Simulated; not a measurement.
**Cost against accuracy in the optics of MnSi**

Settings are changed, step by step, from a base run on MnSi. The cell comes from an older database entry, whose edges can differ from later determinations, mostly by under a per cent.

Method: DFT, PBE, plane-wave PAW, default files, scalar-relativistic, independent-particle optical response without local fields.

Most raw output is cut from this account.

The database entry behind the starting cell differs from later determinations by our own check (0.1 to 0.3 % short, probably kX units), so it need not match the best structure at ambient conditions.

## 1. The starting structure

It takes space group P2_13 (No. 198, cubic). The conventional cell has a = 4.548 Å, b = 4.548 Å, c = 4.548 Å, α = 90.00°, β = 90.00°, γ = 90.00°. Mn has 7 Si at 2.30 to 2.53 Å nearest. Nearest to Si lie 7 Mn at 2.30 to 2.53 Å. Farther neighbours are not listed.

## 2. Spectrum

The spectrum is a sum over vertical transitions between filled and empty bands at the fixed density, so many empty bands are needed.

input.yaml

```yaml
crystal:
  lattice:
    - [4.548, 0.0, 0.0]
    - [0.0, 4.548, 0.0]
    - [0.0, 0.0, 4.548]
  atoms:
    - { symbol: Mn, position: [0.862, 0.638, 0.362], spin: 4.0 }
    - { symbol: Mn, position: [0.638, 0.362, 0.862], spin: 4.0 }
    - { symbol: Mn, position: [0.362, 0.862, 0.638], spin: 4.0 }
    - { symbol: Mn, position: [0.138, 0.138, 0.138], spin: 4.0 }
    - { symbol: Si, position: [0.154, 0.346, 0.654] }
    - { symbol: Si, position: [0.346, 0.654, 0.154] }
    - { symbol: Si, position: [0.654, 0.154, 0.346] }
    - { symbol: Si, position: [0.846, 0.846, 0.846] }
magnetization:
  spin_polarized: true
kpoints:
  mp_grid: { grid: [5, 5, 5] }
scf:
  occupations: { method: fermi_dirac, width: 0.05 }
hamiltonian:
  xc: pbe
  pseudopotentials: { kind: paw }
output:
  optics:
    e_range: [0, 14]
    de: 0.05
    sigma: 0.1
    drude_damping: 0.03
    nscf_kmesh: { grid: [6, 6, 6] }
    bands: { spectra_wanted_up_to: 14 }
```

Command:

```bash
$ dft run input.yaml --threads 4 --pin off --max-ram 8192MiB --backend cpu --events-out ev --progress --plain --runs-dir out
```

Elapsed: 5.3 min, on 4 threads of Intel Xeon at 2.50GHz (Skylake/Cascade Lake), shared host; peak memory 2 GiB.

This step gave:

```
magnetization                                                : 3.914 μB
absolute magnetization                                       : 4.575 μB
site moments                                                 : 0.9969, 0.9969, 0.9969, 0.9969, -0.04248, -0.04248, -0.04248, -0.04248 μB
main peak of the optical conductivity above 1 eV, first axis : 6.355 eV
Drude plasma energy, first axis                              : 2.285 eV
bands summed                                                 : 84
spectra valid up to                                          : 22.11 eV
program's estimate of the k-sum error in Im epsilon          : 0.18 %
electrons in the f-sum                                       : 39.69
```

Im ε, any direction against photon energy; read off at these points:

photon energy (eV), Im ε, any direction and a bar:
```
    0.500       31.6 ##############################
    0.750       19.5 ##################
    1.000       18.6 #################
    1.250       23.4 ######################
    1.300       23.6 ######################
    1.500       19.5 ##################
    1.750       20.2 ###################
    1.950       23.1 ######################
    2.000       22.5 #####################
    2.250       21.9 ####################
    2.500       17.3 ################
    2.750       14.4 #############
    3.000       12.7 ###########
    3.250        9.9 #########
    3.500       10.4 #########
    3.750       12.7 ###########
    4.000       11.3 ##########
    4.250       11.3 ##########
    4.500       12.2 ###########
    4.750       13.4 ############
    5.000       15.6 ##############
    5.250       14.0 #############
    5.500       14.6 #############
    5.750       14.7 #############
    6.000       16.5 ###############
    6.250       18.5 #################
    6.350       19.8 ##################
    6.500       17.2 ################
    6.750       14.3 #############
    7.000       13.4 ############
    7.250       12.3 ###########
    7.500       10.3 #########
    7.750        8.9 ########
    8.000        7.6 ######
    8.250        6.8 ######
    8.500        6.4 #####
    8.750        5.6 ####
    9.000        5.0 ####
    9.250        4.7 ####
    9.500        4.1 ###
    9.750        3.8 ###
   10.000        3.5 ##
   10.250        3.3 ##
   10.500        3.0 ##
   10.750        2.7 ##
   11.000        2.6 ##
   11.250        2.4 #
   11.500        2.4 #
   11.750        2.3 #
   12.000        2.1 #
   12.250        2.0 #
   12.500        1.8 #
   12.750        1.6 #
   13.000        1.5 
   13.250        1.3 
   13.500        1.2 
   13.750        1.1 
   14.000        1.1
```

The most distinct maxima of the Im ε, any direction lie at 1.30, 1.95 and 6.35 eV, the highest at 1.3 eV. 

## 3. Functional LDA

The cell stays as it is, so only the potential changes with the functional.

This step: DFT, LDA, plane-wave PAW, default files, scalar-relativistic, independent-particle optical response without local fields.

input.yaml: that of step 2 with these lines changed.

```diff
@@ -21,3 +21,3 @@
 hamiltonian:
-  xc: pbe
+  xc: lda
   pseudopotentials: { kind: paw }
```

It took 4.8 min on 4 threads; peak memory 2.1 GiB.

Read-outs, printed or worked out from the files:

```
magnetization                                                : 3.578 μB
absolute magnetization                                       : 4.047 μB
site moments                                                 : 0.8926, 0.8926, 0.8926, 0.8926, -0.03114, -0.03114, -0.03114, -0.03114 μB
main peak of the optical conductivity above 1 eV, first axis : 6.320 eV
Drude plasma energy, first axis                              : 2.355 eV
spectra valid up to                                          : 22.20 eV
electrons in the f-sum                                       : 39.50
```

The Im ε has structure finer than the step of the table below, so its rows give means over 0.5 eV, whole bins alone (the curve runs from 0.3 to 14 eV). Peaks (eV: height): base run 1.30: 23.6, 1.95: 23.1, 6.35: 19.8; functional LDA 6.30: 20.1.

The runs together. Im ε against photon energy; means over each step:

| photon energy (eV) | base run | functional LDA |
| --- | --- | --- |
| 1.0 | 19.7 | 23.0 |
| 1.5 | 20.9 | 20.5 |
| 2.0 | 22.1 | 21.8 |
| 2.5 | 17.2 | 16.0 |
| 3.0 | 12.5 | 11.8 |
| 3.5 | 10.8 | 10.7 |
| 4.0 | 11.7 | 11.5 |
| 4.5 | 12.2 | 12.5 |
| 5.0 | 14.6 | 14.9 |
| 5.5 | 14.5 | 14.7 |
| 6.0 | 16.3 | 16.6 |
| 6.5 | 17.3 | 17.0 |
| 7.0 | 13.3 | 13.2 |
| 7.5 | 10.4 | 10.1 |
| 8.0 | 7.68 | 7.46 |
| 8.5 | 6.29 | 6.17 |
| 9.0 | 5.07 | 4.97 |
| 9.5 | 4.18 | 4.07 |
| 10.0 | 3.51 | 3.47 |
| 10.5 | 3.01 | 2.97 |
| 11.0 | 2.59 | 2.55 |
| 11.5 | 2.37 | 2.37 |
| 12.0 | 2.15 | 2.16 |
| 12.5 | 1.80 | 1.80 |
| 13.0 | 1.49 | 1.47 |
| 13.5 | 1.20 | 1.17 |

The conductivity's main peak above 1 eV goes from 6.35 to 6.32 eV and the Drude plasma energy along the first axis goes from 2.29 to 2.35 eV, at about the same cost.

## 4. Functional r2SCAN

r2SCAN is a meta-GGA; through the kinetic-energy density it tends to open gaps somewhat over a GGA.

This step: DFT, r2SCAN, plane-wave PAW, default files, scalar-relativistic, independent-particle optical response without local fields.

input.yaml: that of step 3 with these lines changed.

```diff
@@ -21,3 +21,3 @@
 hamiltonian:
-  xc: lda
+  xc: r2scan
   pseudopotentials: { kind: paw }
```

It took 6.2 min on 4 threads; peak memory 2.5 GiB; 20 min of CPU time.

Read-outs, printed or worked out from the files:

```
magnetization                                                : 8.113 μB
absolute magnetization                                       : 10.17 μB
site moments                                                 : 2.182, 2.182, 2.182, 2.182, -0.1252, -0.1252, -0.1252, -0.1252 μB
main peak of the optical conductivity above 1 eV, first axis : 6.610 eV
Drude plasma energy, first axis                              : 2.848 eV
bands summed                                                 : 85
spectra valid up to                                          : 23.88 eV
program's estimate of the k-sum error in Im epsilon          : 0.3 %
electrons in the f-sum                                       : 41.62
```

The Im ε has structure finer than the step of the table below, so its rows give means over 0.5 eV, whole bins alone (the curve runs from 0.3 to 14 eV). Peaks (eV: height): base run 1.30: 23.6, 1.95: 23.1, 6.35: 19.8; functional r2SCAN 0.75: 45.5, 6.60: 16.0.

The runs together. The Im ε by photon energy; means over each step:

```csv
photon energy (eV),base run,functional r2SCAN
1.0,19.7,32.8
1.5,20.9,18.7
2.0,22.1,17.6
2.5,17.2,18.1
3.0,12.5,12.6
3.5,10.8,10.9
4.0,11.7,9.95
4.5,12.2,10.1
5.0,14.6,10.1
5.5,14.5,12.1
6.0,16.3,12.6
6.5,17.3,15.2
7.0,13.3,14.4
7.5,10.4,12.4
8.0,7.68,10.1
8.5,6.29,7.79
9.0,5.07,5.93
9.5,4.18,4.85
10.0,3.51,4.21
10.5,3.01,3.31
11.0,2.59,2.82
11.5,2.37,2.54
12.0,2.15,2.24
12.5,1.80,1.93
13.0,1.49,1.76
13.5,1.20,1.58
```

The conductivity's main peak above 1 eV goes from 6.35 to 6.61 eV and the Drude plasma energy along the first axis goes from 2.29 to 2.85 eV, at about the same cost.

## 5. Runs side by side

Times are for 4 threads of Intel Xeon at 2.50GHz (Skylake/Cascade Lake), shared host. Results by setting:

```
no.                run  Drude plasma energy, first axis (eV)  main peak of the optical conductivity above 1 eV, first axis (eV)     time  memory (GiB)
  1           spectrum                                 2.285                                                              6.355  5.3 min           2.0
  2     functional LDA                                 2.355                                                              6.320  4.8 min           2.1
  3  functional r2SCAN                                 2.848                                                              6.610  6.2 min           2.5
```

## 6. Results

```
main peak of the optical conductivity above 1 eV, first axis : 6.35 eV
Drude plasma energy, first axis                              : 2.29 eV
```

The Drude plasma energy along the first axis moves most in “functional r2SCAN” (+25 %) and “functional LDA” (+3 %). Along x the bare Drude plasma energy is 2.3 eV; Re ε first rises through zero at 0.59 eV, far lower, because interband transitions screen the carriers. Im ε is 24 there, so the loss peak at that energy is weak. Across the runs of step 5 the Drude plasma energy, first axis runs from 2.29 eV (spectrum) to 2.85 eV (functional r2SCAN). In the base run ε includes the program's bounded estimate of what the bands above those summed add. The carriers' damping of 0.03 eV is typed, not computed; at 0.8 eV the carriers give 2 % of Im ε along the first axis; the rest comes from the sum over bands, which at low energy also holds close bands and the noise of the mesh. The magnetic state comes from one start and need not be the lowest. The Fermi-Dirac width of 0.05 eV acts as an electron temperature of 580 K in the carriers' term.

[Logs are printed without paths, hosts, clocks, repeated set-up lines and the standing remarks that a program may print on its own settings, such as how far it seeks lower states.]

[Hosts, paths, dates, database ids (printed as entryN), source tags and the programs' standing remarks are cut or masked in the printed files.]
